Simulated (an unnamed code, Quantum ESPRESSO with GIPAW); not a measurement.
# YbH3CN3: what the 13C spectrum says of the structure

A crystal of composition YbH3CN3 (one database entry, not always the ambient form) has the 13C spectrum and parameters below, calculated by GIPAW (PBEsol; shifts against TMS, scatter of the reference line 0.8 ppm; spans on the shift scale).

Simulated spectrum: 13C MAS at 12.5 kHz, 14.1 T (151.0 MHz), lines broadened by 0.8 ppm; rigid lattice, with dipolar and J couplings left out. Lines over 1.5 % of the strongest (ppm: area): 259.5: 0.12, 176.7: 1.00, 93.9: 0.09, 11.2: 0.02.

| line | δ_iso (ppm) | relative area | span (ppm) | skew |
| --- | --- | --- | --- | --- |
| A | 176.7 | 1 | 149.2 | 1.00 |

What coordination and symmetry does each C site have?

A: skew ±1 point to an axis of order three or more.  The structure behind these values (space group P6_3/m; other structures could give like values):

| line | surroundings | neighbours | bonds (Å) | site symmetry |
| --- | --- | --- | --- | --- |
| A | CN3 | 3 | 1.362 | -6 |

Measured cost of this study's runs, whether or not they are used above (PBEsol, YbH3CN3, 16 atoms, k-mesh 3×3×2, cutoff 55 Ry), all on 4 MPI ranks of Arm Neoverse V1, shared host:

| program | run | wall time |
| --- | --- | --- |
| Quantum ESPRESSO | SCF | 29 s |
| Quantum ESPRESSO's gipaw.x | NMR shieldings | 2.9 min |

Each time is that of one step. Some steps read the files of earlier runs, which need not all be listed here.

[Hosts, paths, dates, database ids (printed as entryN), source tags and the programs' standing remarks are cut or masked in the printed files.]

[This study's Quantum ESPRESSO runs used a patched development version (8.0dev).]
